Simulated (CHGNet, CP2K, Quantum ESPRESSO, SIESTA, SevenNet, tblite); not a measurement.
# Pressure against volume in Pnnm (COD entry) AlH3, size series (96 atoms), QE, PBE

The cell holds 96 atoms: 24 Al and 72 H. Cell: a = 10.761 Å, b = 7.356 Å, c = 11.550 Å, α = 90.0°, β = 90.0°, γ = 90.0°. It derives from AlH3 (Pnnm (measured, COD)), repeated 2×1×2. Pnnm (COD entry) AlH3 (cell 5.381, 7.356, 5.775, 90, 90, 90), 2 x 1 x 2 conventional cells; ideal positions. Then the atoms were relaxed with SevenNet 0 in the fixed cell.

Calculated with Quantum ESPRESSO 7.5: PBE; plane waves, SSSP efficiency, 60/480 Ry; k-points Γ. The unchanged cell has V0 = 9.5234 Å³ an atom and P0 = 1.236 GPa. It is scaled evenly, with fractional positions held.

| volume (Å³/atom) | pressure (GPa) |
| --- | --- |
| 8.9520 | 5.81 |
| 9.2377 | 3.370 |
| 9.8091 | ? |
| 10.095 | -2.274 |

Task: Fit a second-order expansion in ln V to the rows given and interpolate to the withheld row.

**Working.**

To second order in u = ln(V/V0), P = P0 − B u + ½ B B′ u², with B the bulk modulus at V0 and B′ its pressure derivative. So v = (P − P0)/u is a line in u, with intercept −B and slope ½ B B′.

```
         u   v (GPa)
-0.0618754  -73.9276
-0.0304592  -70.0609
 0.0582689  -60.2328
```

With n = 3: mean u = -0.0113552, mean v = -68.0738, Σ(u − ū)² = 0.0077648, Σ(u − ū)(v − v̄) = 0.87962. Slope b = 0.87962 / 0.0077648 = 113.28; intercept a = v̄ − b ū = -66.787.

So B = 66.8 GPa and B′ = 2b/B = 3.4. At the withheld volume u = 0.02956, v = a + b u = -63.44 GPa, and P = P0 + u v.

Prediction at 9.8091: -0.6395 GPa. The run gave -0.6343 GPa, so the fit is low by 0.0052 GPa (0.82 % of the value).

B′ = 3.4 rests on three points. Among the rows given, the largest miss of the fit is at 8.9520, by 0.0081 GPa (0.10 % of the range of the table).

Limits: Static cells at zero temperature, with the cell shape held.

Measured cost of this study's runs, whether or not they are used above (AlH3, 96 atoms), on shared hosts:

| program | run | level | k-mesh | hardware | runs | wall time |
| --- | --- | --- | --- | --- | --- | --- |
| Quantum ESPRESSO's pw.x | SCF | PBE | 1×1×1 | 2 MPI ranks of Arm Neoverse V1 | 5 | 1.7 to 2 min each |

[Logs are printed without paths, hosts, clocks, repeated set-up lines and the standing remarks that a program may print on its own settings, such as how far it seeks lower states.]

[Hosts, paths, dates, database ids (printed as entryN), source tags and the programs' standing remarks are cut or masked in the printed files.]
